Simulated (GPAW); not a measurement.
# Energy-loss spectra of NaScSe2 at finite momentum

What would EELS show for NaScSe2 at finite q?

Method: DFT, PBE, plane-wave PAW (GPAW data sets), scalar-relativistic, RPA, finite momentum transfer, in GPAW 26.7.0.

**1. Set-up**

It takes space group R-3m (No. 166, trigonal). The conventional cell has a = 3.919 Å, b = 3.919 Å, c = 20.708 Å, α = 90.00°, β = 90.00°, γ = 120.00°. Nearest to Se lie 3 Sc at 2.72 Å and 3 Na at 2.98 Å. Nearest to Sc lie 6 Se at 2.72 Å. Nearest to Na lie 6 Se at 2.98 Å. Farther neighbours and most contacts between anions are not listed.

**2. Ground state**

The self-consistent density comes first; it also tells whether there is a gap, which decides the occupations and the need for a Drude term.

This step: DFT, PBE, plane-wave PAW (GPAW data sets), scalar-relativistic, ground state (GPAW 26.7.0).

Contents of gs.py:

```python
from ase import Atoms
from ase.dft.bandgap import bandgap
from gpaw import GPAW, PW, FermiDirac

atoms = Atoms(['Se', 'Se', 'Sc', 'Na'],
              cell=[[1.959549965388, 1.131346700007, 6.902670000000],
                    [-1.959549965388, 1.131346700007, 6.902670000000],
                    [0.000000000000, -2.262693400014, 6.902670000000]],
              scaled_positions=[[0.760420000000, 0.760420000000, 0.760420000000],
                                [0.239580000000, 0.239580000000, 0.239580000000],
                                [0.500000000000, 0.500000000000, 0.500000000000],
                                [0.000000000000, 0.000000000000, 0.000000000000]],
              pbc=[True, True, True])
atoms.calc = GPAW(mode=PW(500), xc='PBE', kpts={'size': (7, 7, 7), 'gamma': True},
                  occupations=FermiDirac(0.05), maxiter=150, txt='gs.txt')
print('energy (eV)', atoms.get_potential_energy())
print('Fermi level (eV)', atoms.calc.get_fermi_level())
print('valence electrons', atoms.calc.get_number_of_electrons())
print('gap (eV)', bandgap(atoms.calc, output=None)[0])
print('direct gap (eV)', bandgap(atoms.calc, direct=True, output=None)[0])
atoms.calc.write('gs.gpw')
```

Started as:

```bash
$ OMP_NUM_THREADS=1 python gs.py
```

Numbers of over 12 decimals in the logs are rounded to 6 here.

Output:

```text
__  _  _
 | _ |_)|_||  |
 |__||  | ||/\| - 26.7.0

Versions:
  Python: 3.12.14
  ASE:    3.29.0
  Numpy:  2.5.5
  Scipy:  1.18.1
  Libxc:  7.0.0

Input parameters:
  mode=PW(ecut=500.0),
  kpts=MonkhorstPack(size=(7, 7, 7), gamma=True),
  maxiter=150,
  occupations=Occupations(name='fermi-dirac', width=0.05, fixmagmom=False),
  xc=XC(name='PBE')

Diagonalizing LCAO Hamiltonian
Converting LCAO to pw mode

       Se

[...]
|         20 |         8.206 |     0.000 |
|         21 |         9.055 |     0.000 |

Gap: 1.300 eV
Transition (v -> c):
  (s=0, k=0, n=14, [0.00, 0.00, 0.00]) -> (s=0, k=39, n=15, [0.43, 0.43, -0.14])
Direct/indirect transitions are different
Direct gap: 1.936 eV
Transition at: (s=0, k=0, n=14, [0.00, 0.00, 0.00])

--- standard output ---
energy (eV) -19.337838
Fermi level (eV) 4.885553
valence electrons 30.0
gap (eV) 1.300490
direct gap (eV) 1.936134
[key lines of the parts left out:]
Converged in 10 steps
Free energy:     -19.337838
dipole moment: (-0.000000, -0.000000, -19.324713)  # |e|*Ang
```

The job ended after 1.9 min (1 thread of Arm Neoverse V1, shared host; peak memory 0.29 GiB).

Numbers from this step:

* energy: -19.34 eV
* Fermi energy: 4.886 eV
* gap on the k-mesh: 1.300 eV
* direct gap on the mesh: 1.936 eV
* electrons: 30

There is a gap, 1.30 eV on this mesh (points off the mesh can give less).

**3. Bands for the response**

The response needs many more empty bands than the density does.

This step: DFT, PBE, plane-wave PAW (GPAW data sets), scalar-relativistic, bands at fixed density (GPAW 26.7.0).

Contents of nscf.py:

```python
from ase.dft.bandgap import bandgap
from gpaw import GPAW, FermiDirac

calc = GPAW('gs.gpw').fixed_density(kpts={'size': (9, 9, 9), 'gamma': True}, nbands=65, convergence={'bands': 59},
                                    occupations=FermiDirac(0.001), txt='nscf.txt')
print('gap (eV)', bandgap(calc, output=None)[0])
print('direct gap (eV)', bandgap(calc, direct=True, output=None)[0])
print('top band over the Fermi level (eV)', min(calc.get_eigenvalues(kpt=k)[58] for k in range(len(calc.get_ibz_k_points()))) - calc.get_fermi_level())
calc.write('full.gpw', mode='all')
```

Started as:

```bash
$ OMP_NUM_THREADS=1 python nscf.py
```

Output:

```text
Diagonalizing LCAO Hamiltonian
Converting LCAO to pw mode
convergence criteria:
- Maximum integral of absolute [eigenst]ate change: 4e-08 eV^2 / valence electron
maximum number of iterations: 150

SCF iterations
|iter     |      energy | eigst |  dens |
|iter:   1||             | +3.72 |       |
|iter:   2||             | +2.43 |       |
|iter:   3||             | +1.49 |       |
[...]
|iter:  14||             | -6.88 |       |
|iter:  15||             | -7.27 |       |
|iter:  16||             | -7.59c|       |
SCF steps: 16
  __  _  _
 | _ |_)|_||  |
 |__||  | ||/\| - 26.7.0

Versions:
  Python: 3.12.14
  ASE:    3.29.0
  Numpy:  2.5.5
  Scipy:  1.18.1
  Libxc:  7.0.0

Input parameters:
  mode=PW(ecut=500.0),
  convergence={'bands': 59},
  gpts=array([40, 40, 40]),
  kpts=MonkhorstPack(size=(9, 9, 9), gamma=True),
  maxiter=150,
  nbands=65,
  occupations=Occupations(name='fermi-dirac', width=0.001, fixmagmom=False),
  parallel={},
  xc=XC(name='PBE')

--- standard output ---
gap (eV) 1.289471
direct gap (eV) 1.936134
top band over the Fermi level (eV) 27.321271
```

Run time: 15 min. Hardware: 1 thread; peak memory 0.5 GiB.

Numbers from this step:

| Quantity | Value |
| --- | --- |
| gap on the k-mesh | 1.289 eV |

**4. Loss at finite momentum**

At finite momentum transfer the loss function −Im 1/ε shows plasmons and single-particle transitions.

This step: DFT, PBE, plane-wave PAW (GPAW data sets), scalar-relativistic, RPA, finite momentum transfer (GPAW 26.7.0).

Contents of eels.py:

```python
import numpy as np
from gpaw.response.df import DielectricFunction

df = DielectricFunction('full.gpw', frequencies={'type': 'nonlinear', 'domega0': 0.03, 'omega2': 8},
                        ecut=60,
                        eta=0.15,
                        nbands=59,
                        txt='df.txt')
for i, q_c in enumerate([[0.1111111111, 0.0000000000, 0.0000000000], [0.2222222222, 0.0000000000, 0.0000000000], [0.4444444444, 0.0000000000, 0.0000000000]]):
    df.get_eels_spectrum(xc='RPA', q_c=np.array(q_c), filename=f'eels_{i}.csv')
```

Started as:

```bash
$ OMP_NUM_THREADS=1 python eels.py
```

Output:

```text
Using integrator: PointIntegrator
NonLinearFrequencyDescriptor(from 0.000 to 81.130 eV, 521 points)
Nonperiodic BCs:  [False False False]
Using integrator: PointIntegrator
NonLinearFrequencyDescriptor(from 0.000 to 81.130 eV, 521 points)
Nonperiodic BCs:  [False False False]

Calculating chi0 body with:
    Ground state adapter containing:
    Number of spins: 1
    Number of kpoints: 729
    Number of irreducible kpoints: 85
    Number of completely occupied states: 15
    Number of partially occupied states: 15

    Linear response parametrization:
    q_c: [0.1111111111, 0.0, 0.0]
    Number of frequency points: 521
    Planewave cutoff: 60.0
    Number of bands: 59
    Number of planewaves: 105
    Broadening (eta): 0.15

Integrating chi0 body.

Symmetries of q_c:
    Direct symmetries (Uq -> q): 2
    Indirect symmetries (TUq -> q): 0
In total 2 allowed symmetries.

405 groups of equivalent kpoints. 44.444444% reduction.

Integral kind: spectral function
```

Run time: 15 min. Hardware: 1 thread; peak memory 0.57 GiB.

Read-outs, printed or worked out from the files:

```
centre of weight of the strongest loss peak in the window : 16.77 eV
```

The momentum lies along (0.85, 0.49, 0.16); shown as far as the bands summed reach, 27 eV. The loss function −Im 1/ε(q,E) by energy loss; read off at these points:

| energy loss (eV) | q = 0.21 Å⁻¹ | q = 0.42 Å⁻¹ |
| --- | --- | --- |
| 0.0 | 0 | 0 |
| 1.0 | 0.00280 | 0.00233 |
| 2.0 | 0.0125 | 0.00833 |
| 3.0 | 0.0891 | 0.0514 |
| 4.0 | 0.0879 | 0.108 |
| 5.0 | 0.148 | 0.131 |
| 6.0 | 0.221 | 0.186 |
| 7.0 | 0.240 | 0.244 |
| 8.0 | 0.307 | 0.292 |
| 9.0 | 0.326 | 0.276 |
| 10.0 | 0.404 | 0.343 |
| 11.0 | 0.487 | 0.466 |
| 12.0 | 0.562 | 0.517 |
| 13.0 | 0.811 | 0.827 |
| 14.0 | 1.14 | 1.08 |
| 15.0 | 1.50 | 1.38 |
| 15.4 | 1.69 | 1.44 |
| 16.0 | 1.54 | 1.33 |
| 16.6 | 1.96 | 1.57 |
| 16.9 | 1.88 | 1.60 |
| 17.0 | 1.84 | 1.58 |
| 18.0 | 1.45 | 1.28 |
| 19.0 | 1.25 | 1.22 |
| 20.0 | 1.06 | 1.15 |
| 21.0 | 0.925 | 0.992 |
| 22.0 | 0.692 | 0.812 |
| 23.0 | 0.589 | 0.647 |
| 24.0 | 0.504 | 0.583 |
| 25.0 | 0.446 | 0.492 |
| 26.0 | 0.332 | 0.389 |
| 27.0 | 0.376 | 0.388 |

The loss function −Im 1/ε(q,E) (q = 0.21 Å⁻¹) has its highest peak at 16.6 eV.

**5. What came out**

| Property | Result |
| --- | --- |
| centre of weight of the strongest loss peak in the window (loss at finite momentum, q = 0.21 per Å) | 16.8 eV |

**Reading.** At q = 0.21 Å⁻¹ the loss function has distinct maxima near 15.4 eV and 16.6 eV. Heights and fine structure depend on the k-mesh and the broadening typed. The window ends at 27 eV, and stronger loss can lie above it. Excitons are missing, and the PBE gap sets the onset of loss too low as a rule.

[Machine, clock and banner lines and Python warnings are left out of the logs.]

[Logs are printed without paths, hosts, clocks, repeated set-up lines and the standing remarks that a program may print on its own settings, such as how far it seeks lower states.]

[Hosts, paths, dates, database ids (printed as entryN), source tags and the programs' standing remarks are cut or masked in the printed files.]
